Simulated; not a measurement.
## Debugging a many-body input for KMgF3 (Pm-3m)

What is wrong with this input for KMgF3 (Pm-3m)?

Method: G0W0 on PBE, plane waves, PAW; PAW set soft_1.

### Step 1. The structure

It takes space group Pm-3m (No. 221, cubic). The conventional cell has a = 3.986 Å, b = 3.986 Å, c = 3.986 Å, α = 90.00°, β = 90.00°, γ = 90.00°. Nearest to K lie 12 F at 2.82 Å. Nearest to Mg lie 6 F at 1.99 Å. F has 2 Mg at 1.99 Å and 4 K at 2.82 Å nearest. Farther neighbours and most contacts between anions are not listed.

As a file:

```cif
data_structure
_symmetry_space_group_name_H-M 'Pm-3m'
_symmetry_Int_Tables_number 221
_cell_length_a 3.9859
_cell_length_b 3.9859
_cell_length_c 3.9859
_cell_angle_alpha 90.000
_cell_angle_beta 90.000
_cell_angle_gamma 90.000
_cell_volume 63.33
loop_
_atom_site_label
_atom_site_type_symbol
_atom_site_symmetry_multiplicity
_atom_site_Wyckoff_symbol
_atom_site_fract_x
_atom_site_fract_y
_atom_site_fract_z
_atom_site_occupancy
K1 K 1 b 0.50000 0.50000 0.50000 1
Mg1 Mg 1 a 0.00000 0.00000 0.00000 1
F1 F 3 d 0.50000 0.00000 0.00000 1
```

The cell and positions come from the Crystallography Open Database and are kept as given unless a step says otherwise.

### Step 2. First try

The input, input.yaml:

```yaml
crystal:
  lattice:
    - [3.9859, 0.0, 0.0]
    - [0.0, 3.9859, 0.0]
    - [0.0, 0.0, 3.9859]
  atoms:
    - { symbol: K, position: [0.5, 0.5, 0.5] }
    - { symbol: Mg, position: [0.0, 0.0, 0.0] }
    - { symbol: F, position: [0.5, 0.0, 0.0] }
    - { symbol: F, position: [0.0, 0.5, 0.0] }
    - { symbol: F, position: [0.0, 0.0, 0.5] }
kpoints:
  mp_grid: { grid: [1, 1, 1] }
hamiltonian:
  xc: pbe
  pseudopotentials: { kind: paw, paw: { folder: soft_1 } }
scf:
  occupations: { method: fixed }
gw:
  n_empty_bands: 66
  ecut_chi: 60
  qp_bands: [v2, c2]
  qp_kpoints: band_edges
  screening: { model: contour_deformation }
```

Command:

```bash
$ dft run input.yaml --threads 3 --pin off --max-ram 92160MiB --backend cuda --events-out ev --progress --plain --runs-dir out --devices 1 --max-vram 13GiB
```

Numbers of over 12 decimals in the logs are rounded to 6 here.

Output:

```text
GPUs: using 1 of 1 available (devices: 1).
Engine: dft, x86_64-unknown-linux-gnu
Pseudopotentials: kind: paw
Pseudopotential: K, paw, valence charge 9, recommended cutoff 420 eV (normal), soft_1/K.paw
Pseudopotential: Mg, paw, valence charge 10, recommended cutoff 420 eV (normal), soft_1/Mg.paw
Pseudopotential: F, paw, valence charge 7, recommended cutoff 420 eV (normal), soft_1/F.paw
Functional definition: PBE
  parameter kappa = 0.804
  parameter beta = 0.066725
  exchange = pbe_x(kappa = kappa, mu = beta*pi^2/3)
  correlation = pbe_c(beta = beta)
device memory: the entry about to start is reckoned to put 0.4 GiB on a device that reports 48.2 GiB free (of which the cap on the GPU budget leaves the run 13.0 GiB)
GPU FFT provider: cuFFT
GPU libraries: cuBLAS 13.8.2, cuFFT 12.4.0, cuSOLVER 12.3.4
Crystal: 5 atoms, lattice volume = 63.326 Å³
Basis set: ecut = 420 eV, 1237 PW (Γ)
Bands: 25, of which v1, the nominal top of the filled ones, is band 20 counted from 1 (19 counted from 0)
Symmetry: 48 space group operations
Space group: Pm-3m (ITA 221), of the structure as read, at distance tolerance 4.0e-5 Å
k-points: 1
Non-local potential: K, projectors of the file, l = 0: 3, l = 1: 2, l = 2: 2
Non-local potential: Mg, projectors of the file, l = 0: 3, l = 1: 2, l = 2: 1
Non-local potential: F, projectors of the file, l = 0: 2, l = 1: 2, l = 2: 1
PAW form: soft (Blöchl's): semilocal exchange-correlation on the pseudo side does not see the compensation charge
PAW one-centre angular grid: K, 110 points (default); XC on 64 Gauss nodes
PAW one-centre angular grid: Mg, 110 points (default); XC on 64 Gauss nodes
PAW one-centre angular grid: F, 110 points (default); XC on 64 Gauss nodes
Initial density: superposition of atomic densities (chi_scale 0.1, normalization cell, long waves kept (reshape's long-wave potential 0.00 eV rms))
Initial wavefunctions: pseudopotential atomic-orbital guess
GPU buffer pool allocated for 19683 grid points (all kernels)
GPU transforms: local potential and band sums: pruned to the plane-wave sphere, on 25×25×25
Functional: x = pbe(κ = 0.804, μ = 0.219515), c = pbe(β = 0.066725)
SCF iter   1: F=—  HF=-5893.564375 eV  |F-HF|=—  |Δ(HF+E_count)|=         —  Δρ=1.09e-1  dr2=5.86e0  ethr=3.10e-3  ⟨swp⟩=4.0  Hψ=109  notcnv=0  defer=1
preconditioner: auto → Resta (q_TF=auto, 2.527 Å⁻¹)  ε∞=4.1  [insulator: Δε(μ)=5.295 eV  Ē_g=14.545 eV  n_scr=18 (ndim 8)  ℏωp=25.6 eV  f_vac=0.000  ε∞_Penn≈4.1]
SCF iter   2: F=—  HF=-5891.821683 eV  |F-HF|=—  |Δ(HF+E_count)|=    1.74e0  Δρ=4.21e-2  dr2=1.18e0  ethr=3.10e-3  ⟨swp⟩=3.0  Hψ=58  notcnv=0  defer=1
SCF iter   3: F=—  HF=-5891.576496 eV  |F-HF|=—  |Δ(HF+E_count)|=   2.45e-1  Δρ=1.62e-2  dr2=1.94e-1  ethr=2.95e-3  ⟨swp⟩=3.0  Hψ=46  notcnv=0  defer=2
SCF iter   4: F=—  HF=-5891.557404 eV  |F-HF|=—  |Δ(HF+E_count)|=   1.91e-2  Δρ=5.58e-3  dr2=1.54e-2  ethr=4.84e-4  ⟨swp⟩=3.0  Hψ=45  notcnv=0  defer=2
SCF iter   5: F=—  HF=-5891.558996 eV  |F-HF|=—  |Δ(HF+E_count)|=   1.59e-3  Δρ=9.04e-4  dr2=3.65e-4  ethr=3.86e-5  ⟨swp⟩=4.0  Hψ=49  notcnv=0  defer=2
SCF iter   6: F=—  HF=-5891.559251 eV  |F-HF|=—  |Δ(HF+E_count)|=   2.56e-4  Δρ=1.98e-4  dr2=1.99e-5  ethr=9.13e-7  ⟨swp⟩=2.0  Hψ=47  notcnv=0  defer=2
SCF iter   7: F=—  HF=-5891.559257 eV  |F-HF|=—  |Δ(HF+E_count)|=   6.06e-6  Δρ=3.57e-5  dr2=1.48e-6  ethr=4.96e-8  ⟨swp⟩=2.0  Hψ=39  notcnv=0  defer=2
SCF iter   8: F=-5891.559257 eV  HF=-5891.559257 eV  |F-HF|=3.52e-8  |Δ(HF+E_count)|=   3.02e-7  Δρ=8.84e-6  dr2=8.10e-8  ethr=2.50e-10  ⟨swp⟩=8.0  Hψ=114  notcnv=0
SCF 1 converged in 8 iterations: F = -5891.559257 eV  dr2 = 8.10e-8
[...]
device memory: the entry about to start is reckoned to put 0.5 GiB on a device that reports 48.2 GiB free (of which the cap on the GPU budget leaves the run 13.0 GiB)
NSCF: frozen V_eff on 1 k-points
[...]
device memory: the entry about to start is reckoned to put 0.5 GiB on a device that reports 48.2 GiB free (of which the cap on the GPU budget leaves the run 13.0 GiB)
NSCF: frozen V_eff on 1 k-points
G₀W₀ screening: q 1/1
G₀W₀ self-energy: k 1/1
device memory: the entry about to start is reckoned to put 0.3 GiB on a device that reports 48.1 GiB free (of which the cap on the GPU budget leaves the run 13.0 GiB)
NSCF: frozen V_eff on 1 k-points
device memory: the entry about to start is reckoned to put 0.3 GiB on a device that reports 48.1 GiB free (of which the cap on the GPU budget leaves the run 13.0 GiB)
NSCF: frozen V_eff on 1 k-points
device memory: the entry about to start is reckoned to put 0.3 GiB on a device that reports 48.1 GiB free (of which the cap on the GPU budget leaves the run 13.0 GiB)
NSCF: frozen V_eff on 1 k-points
SCF converged after 8 iterations
Free energy (F): -5891.559257 eV
Harris-Foulkes:  -5891.559257 eV  (|F-HF|=3.52e-8)
Internal energy: -5891.559257 eV  (E = F + TS)
E sigma→0 (E₀):  -5891.559257 eV
Fermi energy:    3.112088 eV
--- Per-component energies (eV) ---
  E_band       = -482.977937
  E_kinetic    = 933.727336
  E_local      = -3859.900429  (includes V_loc(G=0)·N_el)
  E_nonlocal   = 469.830517
  E_hartree    = 1383.228462
  E_xc         = -397.649601
  E_vxc        = -501.918104  (∫ρ·V_xc dr)
  E_paw        = -1699.159889  (= ΣΔE_a)
  E_vpaw       = -291.184665  (= ΣTr[D̂ρ^β])
  E_aug_tail   = 0.001902  (compensation charges beyond the density's cutoff)
  E_ewald      = -2721.637555
  E_smearing   = -0.000000  (= −TS)
  E_closure    = 0.000000  (closes the sum)
  Σ components = -5891.559257   (vs F -5891.559257, Δ=0.00e0)
--- Band table (eV) ---
  k-point 0: bands = [... 16 lower, 2.7888, 3.1121, 3.1121, 3.1121, 10.3765, 12.9764, 12.9764, 15.0313, ... 1 higher]
--- G₀W₀: contour deformation, 5 samples at zero and on the imaginary axis and 1 off it, 1 q-point, 66 empty bands' worth ---
  eigenvalues of the whole cell's RPA ε∞ on this k-mesh (on a slab, of 1 + 4πα/V) = 3.1549, 3.1549, 3.1549; static W/v taken at q = 0 is 0.316969
  bands read: the sum over 86 bands ends inside a degenerate multiplet in 1 slot, whose members it reads at an even weight; the widest, k=0: bands 86 to 87 (counted from 1) at 1/2 each
  gw.qp_kpoints: band_edges: 1 of 1 stored k-point solved, in 1 pass; an edge of the gap read off the rows below is read off those points alone
    ik  band        ε_KS         Σx   Σc(E_QP)       V_xc       Z   E_QP_lin       E_QP  E_QP is
     0    19      3.1121   -32.4614     6.5035   -23.9166  0.7834     1.0133     1.0708  root
     0    20      3.1121   -32.4614     6.5035   -23.9166  0.7834     1.0133     1.0708  root
     0    21     10.3765    -6.4225    -4.5452   -11.7610  0.8260    11.1768    11.1698  root
     0    22     12.9764    -4.4565    -4.6060   -10.3773  0.8275    14.3115    14.2912  root
```

It took 4.5 s on 1 × NVIDIA H100 80GB HBM3 (shared by 6 runs) with 3 threads of AMD EPYC 7R13 (Zen 3), shared host; peak memory 1 GiB.

**Diagnosis.**

The run ended normally, though the input holds a fault or crude settings.

The fault: one k-point. One point can't sample the density or the screening of a small cell, and the band edges may lie elsewhere in the zone.

It printed a gap of 10.10 eV, which is an artefact of the settings.

### Step 3. A better input

Now the one-shot GW correction: screening in the RPA, then the self-energy of the levels asked for. This step takes PAW set soft_1 files.

Edit input.yaml of step 2 so:

```diff
@@ -12,3 +12,3 @@
 kpoints:
-  mp_grid: { grid: [1, 1, 1] }
+  mp_grid: { grid: [4, 4, 4] }
 hamiltonian:
@@ -19,4 +19,4 @@
 gw:
-  n_empty_bands: 66
-  ecut_chi: 60
+  n_empty_bands: 264
+  ecut_chi: 150.0
   qp_bands: [v2, c2]
```

Output:

```text
GPUs: using 1 of 1 available (devices: 1).
[...]
GPU FFT provider: cuFFT
GPU libraries: cuBLAS 13.8.2, cuFFT 12.4.0, cuSOLVER 12.3.4
Crystal: 5 atoms, lattice volume = 63.326 Å³
Basis set: ecut = 420 eV, 1237 PW (Γ)
Bands: 25, of which v1, the nominal top of the filled ones, is band 20 counted from 1 (19 counted from 0)
[... 1 set-up line as in the run before ...]
[...]
k-points: 10 of 64
[...]
GPU buffer pool allocated for 19683 grid points (all kernels)
[...]
SCF iter   1: F=—  HF=-5897.934082 eV  |F-HF|=—  |Δ(HF+E_count)|=         —  Δρ=1.38e-1  dr2=9.73e0  ethr=3.10e-3  ⟨swp⟩=4.0  Hψ=1100  notcnv=0  defer=14
[...]
SCF iter   8: F=-5894.704414 eV  HF=-5894.704414 eV  |F-HF|=2.02e-8  |Δ(HF+E_count)|=   8.34e-7  Δρ=4.99e-6  dr2=1.54e-8  ethr=2.50e-10  ⟨swp⟩=9.2  Hψ=1117  notcnv=0
SCF 1 converged in 8 iterations: F = -5894.704414 eV  dr2 = 1.54e-8
[...]
0    19      2.5020   -31.8158     5.2773   -24.0067  0.8114    -0.0846    -0.0298  root
     0    20      2.5020   -31.8158     5.2773   -24.0067  0.8114    -0.0846    -0.0298  root
     0    21     10.1564    -7.2035    -3.2931   -11.8817  0.8904    11.5492    11.5416  root
     0    22     12.9138    -5.0359    -3.5038   -10.4619  0.8905    14.8531    14.8360  root
     1    19      2.3972   -31.6275     5.2923   -23.7754  0.8109    -0.2196    -0.1626  root
     1    20      2.3972   -31.6275     5.2923   -23.7754  0.8109    -0.2196    -0.1626  root
     1    21     11.1709    -8.1451    -3.2457   -12.9044  0.8847    12.6939    12.6844  root
     1    22     13.4064    -5.8786    -3.5034   -11.4573  0.8858    15.5027    15.4818  root
[...]
9    19      2.8226   -32.0704     5.3950   -24.1569  0.8096     0.2493     0.3040  root
     9    20      2.8226   -32.0704     5.3950   -24.1569  0.8096     0.2493     0.3040  root
     9    21     13.2845    -6.2326    -3.6089   -11.9028  0.8868    15.3661    15.3459  root
     9    22     13.2845    -6.2326    -3.6089   -11.9028  0.8868    15.3661    15.3459  root
[key lines of the parts left out:]
SCF converged after 8 iterations
Free energy (F): -5894.704414 eV
Fermi energy:    2.822569 eV
```

Elapsed: 11 s, on 1 × NVIDIA H100 80GB HBM3 (shared by 6 runs) with 3 threads; peak memory 1.2 GiB; 14 s of CPU time.

Numbers from this step:

* bands summed: 284
* RPA ε∞ on this mesh (eigenvalues): 2.012, 2.012, 2.012
* plane waves in the screening matrix: 251
* q-points in the mesh: 64
* G0W0 gap on the mesh: 11.24 eV
* k of the valence top: -0.5, -0.5, -0.5
* k of the conduction bottom: 0, 0, 0
* starting gap on the mesh: 7.334 eV
* Z at the valence top: 0.8096
* Z at the conduction bottom: 0.8904
* least direct G0W0 gap on the computed points: 11.57 eV

The gap on the mesh goes from 7.33 eV to 11.24 eV, a correction of +3.90 eV. Between the two edge states, bare exchange in place of the xc potential would open the gap by 12.59 eV, and correlation takes back 8.69 eV.

### Step 4. What came out

| Property | Result |
| --- | --- |
| first try | converged after 4.5 s |
| better run | G0W0 gap on the mesh 11.24 eV (4×4×4 mesh, 264 empty bands, screening to 150 eV, PAW set soft_1 files) |

The second run differs in: mesh, empty bands and screening cutoff (eV). Bands and cutoff are finite, so the gap is not at the basis limit. The miss can reach some tenths of an eV and take either sign; the mesh is an error of its own. The 4×4×4 mesh is coarse for this cell (its supercell is 16 Å along the shortest edge). The RPA ε∞ on it, from the PBE start, is 2.01; such meshes misread the long-range screening, most where the gap is narrow. This is the ideal cubic cell; many perovskites, halides above all, are cubic only on average, and local tilts or off-centring can widen the gap.

[Paths, hosts, dates, memory and timing lines, banners, echoed tables and standing remarks are left out of the program output.]

[Logs are printed without paths, hosts, clocks, repeated set-up lines and the standing remarks that a program may print on its own settings, such as how far it seeks lower states.]

[Runs of the session that timed out or met a known fault of the program may be left out.]

[Cells called generated may have been cut or substituted from an entry of the Crystallography Open Database or the Materials Project.]

[Hosts, paths, dates, database ids (printed as entryN), source tags and the programs' standing remarks are cut or masked in the printed files.]
